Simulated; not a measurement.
# Bands by layer and vacuum level of trilayer ScCl, part 2 of 2

Aim: the bands that angle-resolved photoemission would see on trilayer ScCl, and the vacuum level.

DFT, PBEsol, plane-wave PAW, default files, scalar-relativistic.

So far, work function, upper face (eV): step 3 (relaxing the atoms) 4.54.

### Step 4. Layer-resolved bands, DOS and potential (continued)

The planar mean, electrostatic potential oscillates, so the rows of the table below give means over windows of 2.14 Å about each position, cut where the curve ends. Its maxima inside the range that stand out by 2 % of the span (Å: eV): 8.7: -4.63, 10.7: 1.12, 12.9: -4.71, 15.0: 3.84, 17.2: -4.75, 19.3: 1.12, 21.4: -4.75, 23.6: 3.84, 25.7: -4.71, 27.9: 1.12, 29.9: -4.63. Its minima: 8.0: -8.36, 9.4: -12.3, 12.0: -12.3, 13.6: -8.46, 16.6: -8.42, 18.0: -12.3, 20.6: -12.3, 22.0: -8.42, 25.0: -8.46, 26.6: -12.3, 29.2: -12.3, 30.6: -8.36.

From the Fermi level. The planar mean, electrostatic potential by z; means over each step:

```tsv
z (Å)	planar mean, electrostatic potential (eV)
1.07	4.53
3.21	4.53
5.35	4.49
7.49	-2.74
9.63	-6.40
11.77	-6.16
13.91	-3.21
16.05	-2.82
18.19	-6.42
20.33	-6.17
22.47	-3.19
24.61	-2.85
26.75	-6.40
28.89	-6.17
31.03	-3.11
33.17	4.47
35.31	4.53
37.45	4.53
```

The intensity has structure finer than the step of the table below, so its rows give means over 2 eV, whole bins alone (the curve runs from -30.0 to 1.43 eV). Peaks (eV: height): Cl K-beta -4.9: 99.9; Cl K-beta, E along x -4.4: 96.0; Cl K-beta, E along y -4.4: 96.0; Cl K-beta, E along z -5.0: 146; Cl L2,3 -16.5: 99.7.

Shapes are the site's partial DOS without matrix elements, which overweights lines from ligand s bands. Intensity against emission energy less the core level's binding energy, zero at the Fermi level; means over each step; values in % of the unpolarised maximum:

```tsv
emission energy less the core level's binding energy (eV)	Cl K-beta	Cl K-beta, E along x	Cl K-beta, E along y	Cl K-beta, E along z	Cl L2,3	Sc L-alpha
-28	0.554	0.519	0.519	0.623	0.219	0.449
-26	0.106	0.104	0.104	0.108	0.0128	0.0179
-24	0.0887	0.0881	0.0881	0.0897	0.0181	0.0130
-22	0.105	0.104	0.104	0.105	0.0338	0.0165
-20	0.135	0.134	0.134	0.136	0.0900	0.0282
-18	0.218	0.216	0.216	0.222	2.93	0.242
-16	0.398	0.369	0.369	0.456	31.0	2.57
-14	0.377	0.376	0.376	0.379	0.180	0.0637
-12	0.631	0.632	0.632	0.626	0.0494	0.0543
-10	1.34	1.35	1.35	1.31	0.0241	0.0869
-8	5.71	6.07	6.07	4.98	0.0179	0.289
-6	61.8	58.1	58.1	69.3	0.563	8.67
-4	56.4	60.4	60.4	48.3	0.357	9.60
-2	6.06	5.82	5.82	6.53	0.163	5.87
0	3.00	2.66	2.66	3.36	0.0810	37.3
```

Window up to 1.7 eV. Shell moments, by row:

```tsv
element	shell	occupied states an atom	centre of occupied part (eV)	rms width of occupied part (eV)	centre up to the window's top (eV)	rms width up to the window's top (eV)
Cl	3s	1.869	-16.24	2.372	-16.18	2.572
Cl	3p	5.382	-5.127	1.915	-5.051	2.016
Sc	4s	0.706	-5.088	6.21	-4.821	6.169
Sc	3p	5.937	-28.02	0.1241	-28.02	0.1241
Sc	4p*	0.2217	-3.156	4.418	-2.053	4.123
Sc	3d	1.803	-2.573	4.27	-0.8025	3.491
```

Shapes are the site's partial DOS without matrix elements, which overweights lines from ligand s bands. Emission peaks, by row:

```tsv
line	energy (eV)	height (%)
Cl K-beta	-4.85	100
Cl K-beta	-1.5	6.296
Cl K-beta, E along x	-6.1	71.97
Cl K-beta, E along x	-4.4	96.26
Cl K-beta, E along y	-6.1	71.97
Cl K-beta, E along y	-4.4	96.26
Cl K-beta, E along z	-5	146.4
Cl K-beta, E along z	-1.55	8.612
Cl L2,3	-16.5	100
Sc L-alpha	-16.45	7.899
Sc L-alpha	-6.15	11.24
Sc L-alpha	-4.8	18.62
Sc L-alpha	-0.1	100
```

Recipe: projected DOS times atomic cross section and asymmetry factor (linear light, 54.7° from the polarisation), occupied states only, Fermi edge at 300 K, a Lorentzian width of 0.05 eV growing by 0 eV per eV of binding energy, and a resolution of 0.6 eV. Each atom is damped by exp[−depth/(λ cos θ)], θ = 30° from the normal, λ from the universal curve. Curves are cut 10 eV under the photon energy, above any shell that the free atom's threshold puts out of reach, or at the lower edge of the window: 11.2 eV at 21.2 eV, 30 eV at 60 eV, 30 eV at 600 eV, 30 eV at 1486.7 eV and 30 eV at 5414.7 eV. A star in tables and legends marks shells that hold the states left over by the projection (1.0 % of the filled ones), a stand-in for orbitals that the files don't project on. Matrix elements of the solid and inelastic losses aren't modelled, nor non-dipole terms, which matter above 3 keV.

Share of each shell in the spectrum's area (%), by photon energy:

```tsv
shell	21.2 eV	60 eV	600 eV	1486.7 eV	5414.7 eV
Cl 3s	0.0	10.6	11.1	17.6	34.9
Cl 3p	74.1	26.8	19.5	15.4	9.7
Sc 4s	0.2	0.7	0.6	1.1	2.5
Sc 3p	0.0	20.2	66.6	65.1	52.7
Sc 3d	25.6	41.8	2.1	0.8	0.2
```

Cross sections used, in Mb an electron:

```tsv
shell	21.2 eV	60 eV	600 eV	1486.7 eV	5414.7 eV
Cl 3s	-	0.20	0.0077	0.0012	5.8e-5
Cl 3p	2.7	0.18	0.0047	3.8e-4	5.6e-6
Sc 4s	0.085	0.041	0.0012	2.0e-4	1.1e-5
Sc 3p	-	0.15	0.015	0.0015	2.8e-5
Sc 3d	3.1	1.0	0.0016	5.7e-5	2.6e-7
```

Regions along c: top from 27.9 to 34.7 Å, middle from 16.4 to 22.2 Å.

States with weight above 0.08 nearest the zero at K of the zone, within the window kept, -6.7 to 2.0 eV (levels that the program groups as degenerate share a row):

```tsv
E (eV)	weight, total	weight, top	weight, middle
-4.88	2.00	0.96	0.01
-4.81	1.00	0.00	0.42
-4.79	2.00	0.04	0.23
-4.77	1.00	0.00	0.41
-0.38	1.00	0.00	0.98
-0.38	2.00	0.50	0.00
-0.04	2.00	0.16	0.26
-0.04	2.00	0.02	1.72
-0.04	1.00	0.41	0.00
-0.03	1.00	0.41	0.00
```

States with weight above 0.08 nearest the zero at Γ of the zone, within the window kept, -6.7 to 2.0 eV (levels that the program groups as degenerate share a row):

```tsv
E (eV)	weight, total	weight, top	weight, middle
-1.69	1.00	0.13	0.45
-0.03	1.00	0.15	0.38
0.10	1.00	0.25	0.01
0.25	1.00	0.10	0.50
1.50	2.00	0.21	1.07
1.52	2.00	0.50	0.00
1.53	2.00	0.29	0.85
1.60	1.00	0.24	0.00
1.61	1.00	0.24	0.00
1.61	1.00	0.00	0.91
```

States with weight above 0.08 nearest the zero at M of the zone, within the window kept, -6.7 to 2.0 eV (levels that the program groups as degenerate share a row):

```tsv
E (eV)	weight, total	weight, top	weight, middle
-0.63	1.00	0.10	0.50
-0.58	1.00	0.24	0.03
-0.52	1.00	0.15	0.41
-0.28	1.00	0.09	0.42
-0.23	1.00	0.15	0.27
-0.17	1.00	0.35	0.14
-0.17	1.00	0.30	0.21
-0.12	1.00	0.07	0.35
-0.11	1.00	0.05	0.51
0.95	1.00	0.13	0.48
```

The largest force component on a free atom is 0.073 eV/Å. The relaxation held a dispersion term that this run leaves out, so the two needn't agree; the term doesn't enter the levels. At the Fermi level the DOS is 26.93 states/eV a cell, and on the broadened curves Sc 3d holds 85 % of the total there.

### Step 5. Density and potential on the grid

The density, the localisation function and the potential are written on the grid, to look at the bonding.

input.yaml reads:

```yaml
crystal:
  lattice:
    - [3.4030840191, 0.0, 0.0]
    - [-1.7015420095, 2.9471572117, 0.0]
    - [0.0, 0.0, 38.6080786666]
  atoms:
    - { symbol: Cl, position: [0.6666666667, 0.3333333333, 0.7957194661] }
    - { symbol: Sc, position: [0.3333333333, 0.6666666667, 0.7540775898] }
    - { symbol: Sc, position: [0.0, 0.0, 0.6891095824] }
    - { symbol: Cl, position: [0.6666666667, 0.3333333333, 0.6478108021] }
    - { symbol: Cl, position: [0.0, 0.0, 0.5737993187] }
    - { symbol: Sc, position: [0.6666666667, 0.3333333333, 0.5324564477] }
    - { symbol: Sc, position: [0.3333333333, 0.6666666667, 0.4675435523] }
    - { symbol: Cl, position: [0.0, 0.0, 0.4262006813] }
    - { symbol: Cl, position: [0.3333333333, 0.6666666667, 0.3521891979] }
    - { symbol: Sc, position: [0.0, 0.0, 0.3108904176] }
    - { symbol: Sc, position: [0.6666666667, 0.3333333333, 0.2459224102] }
    - { symbol: Cl, position: [0.3333333333, 0.6666666667, 0.2042805339] }
kpoints:
  mp_grid: { grid: [12, 12, 1] }
scf:
  occupations: { method: fermi_dirac, width: 0.02 }
  n_extra_bands: 11
hamiltonian:
  xc: pbesol
  pseudopotentials: { kind: paw }
output:
  forces: true
  write_density: true
  write_potential: true
  elf: true
  volumetric_format: npy
```

Started as:

```bash
$ dft run input.yaml --threads 4 --pin off --max-ram 12288MiB --backend cpu --events-out ev --progress --plain --runs-dir out
```

It took 7.2 s on 4 threads of Intel Xeon Platinum 8375C at 2.90GHz (Ice Lake), shared host; peak memory 1.4 GiB; 27 s of CPU time.

Electrostatic potential energy in the ca plane at fractional y = 0.000, with atoms of Sc and Cl within 0.2 Å of it. With pseudopotentials it is smooth inside the atoms' cores, unlike the true potential.

Values in eV, 5 rows by 16 columns, each cell a mean:
```
  9   9   9   9   9   9   8   7   5   6  -3 -32  -8   7   7 -19
  9   9   9   9   9   8   7   4   1   1   4  -3   2   5   8   4
  9   9   9   9   9   8   6   1  -2  -2   6   4   3   3   8   7
  9   9   9   9   9   8   8   5   2   3   3 -10   0   6   8   0
  9   9   9   9   9   9   8   7   6   6  -6 -36 -11   7   7 -24
```
Columns run along c (16.0 Å, from fractional 0.02 to 0.43 of the cell; values clipped at the 3rd and 97th percentile), rows up along a (3.4 Å). Atoms in or near the plane, at fractional coordinates: Cl at (0.43, 0.00), Sc at (0.31, 0.00).

Valence density in the ca plane at fractional y = 0.000, with atoms of Sc and Cl within 0.2 Å of it. It is the smooth field of the valence electrons, not physical close to the nuclei.

Ten steps, logarithmic in the rise over the least value, from '0' (0.0 e/Å³) to '9' (7.2 e/Å³), each cell a mean:
```
00000000000000000000111112222589973111012466
00000000000000000011221122222367753221101356
00000000000000000122332222222223323332111234
00000000000000000124443333222222223443210012
00000000000000000134443333222221223443210011
00000000000000000123433222222222223333210123
00000000000000000012222222222245532222101245
00000000000000000001111112222479863211012466
00000000000000000000111112222699984110012565
```
Columns run along c (16.0 Å, from fractional 0.02 to 0.43 of the cell), rows up along a (3.4 Å). Atoms in or near the plane, at fractional coordinates: Cl at (0.43, 0.00), Sc at (0.31, 0.00).

ELF in the ca plane at fractional y = 0.000, with atoms of Sc and Cl within 0.2 Å of it. It is the smooth field of the valence electrons, not physical close to the nuclei.

Values, 5 rows by 16 columns, each cell a mean:
```
0.00 0.00 0.00 0.00 0.00 0.00 0.05 0.12 0.20 0.63 0.31 0.60 0.28 0.12 0.24 0.82
0.00 0.00 0.00 0.00 0.00 0.04 0.41 0.64 0.16 0.17 0.32 0.19 0.38 0.61 0.12 0.54
0.00 0.00 0.00 0.00 0.00 0.09 0.60 0.81 0.21 0.11 0.46 0.21 0.59 0.76 0.17 0.11
0.00 0.00 0.00 0.00 0.00 0.03 0.28 0.50 0.15 0.26 0.28 0.32 0.29 0.47 0.12 0.70
0.00 0.00 0.00 0.00 0.00 0.00 0.02 0.06 0.24 0.74 0.35 0.51 0.33 0.06 0.28 0.79
```
Columns run along c (16.0 Å, from fractional 0.02 to 0.43 of the cell), rows up along a (3.4 Å). Atoms in or near the plane, at fractional coordinates: Cl at (0.43, 0.00), Sc at (0.31, 0.00).

### Step 6. Constant-energy maps

Analysers record intensity over the zone at fixed energy, so the same weights are taken on a square grid of wave vectors.

input.yaml, as its differences from that of step 5:

```diff
@@ -22,3 +22,3 @@
   occupations: { method: fermi_dirac, width: 0.02 }
-  n_extra_bands: 11
+  n_extra_bands: 15
 hamiltonian:
@@ -28,5 +28,20 @@
   forces: true
-  write_density: true
   write_potential: true
-  elf: true
-  volumetric_format: npy
+  volumetric_format: []
+  eigenstates:
+    kpoints:
+      - [0.2986052, -0.2567283, 0.0]
+      - [0.3862795, -0.3005655, 0.0]
+      - [0.4739539, -0.3444027, 0.0]
+      - [-0.4383718, -0.3882399, 0.0]
+      - [-0.3506974, -0.432077, 0.0]
+      - [-0.2630231, -0.4759142, 0.0]
+      # [... 75 more points ...]
+      - [-0.0876744, 0.0438372, 0.0]
+      - [0.0, 0.0, 0.0]
+    e_range: [-3.0, 1.5]
+    unfold:
+      supercell_matrix: [[1, 0, 0], [0, 1, 0], [0, 0, 1]]
+      layers:
+        axis: 3
+        edges: [0.100676, 0.278406, 0.425873, 0.574127, 0.721593, 0.899323]
```

Wall time 24 s (4 threads); peak memory 1.8 GiB; 95 s of CPU time.

A(k, E = -0.30 eV), top over kx and ky. Zero: Fermi level; centre [0, 0, 0]; axes [1, 0, 0], [0, 1, 0].

Ten even steps from '0' (0.20 eV⁻¹) to '9' (1.45 eV⁻¹):
```
12476434443467421
01258778987785210
11368767876786311
12486333433368421
24794211111249742
25973110001137952
37852100000125873
68521000000012586
87421000000012478
68521000000012586
37852100000125873
25973110001137952
24794211111249742
12486333433368421
11368767876786311
01258778987785210
12476434443467421
```
Columns: kx (Å⁻¹) from -1.29 to 1.29; rows upwards: ky (Å⁻¹) from -1.29 to 1.29.

A(k, E = -0.80 eV), top over kx and ky. Zero: Fermi level; centre [0, 0, 0]; axes [1, 0, 0], [0, 1, 0].

Values in eV⁻¹, 12 rows by 16 columns, each cell a mean:
```
0.169 0.395 0.783 0.353 0.368 0.573 0.718 0.690 0.690 0.718 0.573 0.368 0.353 0.783 0.395 0.169
0.152 0.356 0.782 0.339 0.269 0.333 0.467 0.596 0.596 0.467 0.333 0.269 0.339 0.782 0.356 0.152
0.196 0.461 0.751 0.404 0.499 0.652 0.650 0.539 0.539 0.650 0.652 0.499 0.404 0.751 0.461 0.196
0.402 0.726 0.596 0.641 0.626 0.353 0.209 0.170 0.170 0.209 0.353 0.626 0.641 0.596 0.726 0.402
0.686 0.514 0.543 0.720 0.301 0.157 0.113 0.099 0.099 0.113 0.157 0.301 0.720 0.543 0.514 0.686
0.302 0.311 0.552 0.531 0.186 0.114 0.088 0.077 0.077 0.088 0.114 0.186 0.531 0.552 0.311 0.302
0.302 0.311 0.552 0.531 0.186 0.114 0.088 0.077 0.077 0.088 0.114 0.186 0.531 0.552 0.311 0.302
0.686 0.514 0.543 0.720 0.301 0.157 0.113 0.099 0.099 0.113 0.157 0.301 0.720 0.543 0.514 0.686
0.402 0.726 0.596 0.641 0.626 0.353 0.209 0.170 0.170 0.209 0.353 0.626 0.641 0.596 0.726 0.402
0.196 0.461 0.751 0.404 0.499 0.652 0.650 0.539 0.539 0.650 0.652 0.499 0.404 0.751 0.461 0.196
0.152 0.356 0.782 0.339 0.269 0.333 0.467 0.596 0.596 0.467 0.333 0.269 0.339 0.782 0.356 0.152
0.169 0.395 0.783 0.353 0.368 0.573 0.718 0.690 0.690 0.718 0.573 0.368 0.353 0.783 0.395 0.169
```
Columns: kx (Å⁻¹) from -1.29 to 1.29; rows upwards: ky (Å⁻¹) from -1.29 to 1.29.

Levels are drawn here with a half width of 0.2 eV, so heights of A(k,E) don't compare between steps with other widths.

In the map at -0.30 eV the intensity peaks 1.09 Å⁻¹ from the map's centre (the map runs past the first zone), and 71 % of the points pass 30 % of that peak; the grid step of 0.16 Å⁻¹ is coarse against sharp contours.

### Step 7. Outcome

- work function: 4.53 eV
- Sc 3d centre of the filled part above −10 eV, from the plotted curve, middle: -1.87 eV
- Sc 3d centre of the filled part above −10 eV, from the plotted curve, layer 3: -1.87 eV

What this shows: The Fermi level of trilayer ScCl lies 4.53 eV below the vacuum. At 21.2 eV the valence spectrum has its highest listed peaks within 10.8 eV at 0.1 eV (Sc 3d), 4.9 eV (Cl 3p) and 6.1 eV (Cl 3p). At 1486.7 eV the valence spectrum has its highest listed peaks within 13 eV at 4.9 eV (Cl 3p) and 6.1 eV (Cl 3p), and the deeper Sc 3p line at 28.0 eV is higher still (without the spin–orbit splitting that a measurement shows). The shell named is the one with most of the intensity, cross sections included, not always the one with most states there. In the main run, from 1486.7 eV towards hard X-rays the Cl 3s share grows by 17 points, as its cross section falls more slowly with photon energy than those of the shells it gains on.

[Logs are printed without paths, hosts, clocks, repeated set-up lines and the standing remarks that a program may print on its own settings, such as how far it seeks lower states.]

[Hosts, paths, dates, database ids (printed as entryN), source tags and the programs' standing remarks are cut or masked in the printed files.]

[Maps of the electrostatic potential energy from the program leave out the sawtooth potential of an applied field or a dipole correction, so their vacuum need not be flat; work functions include it.]
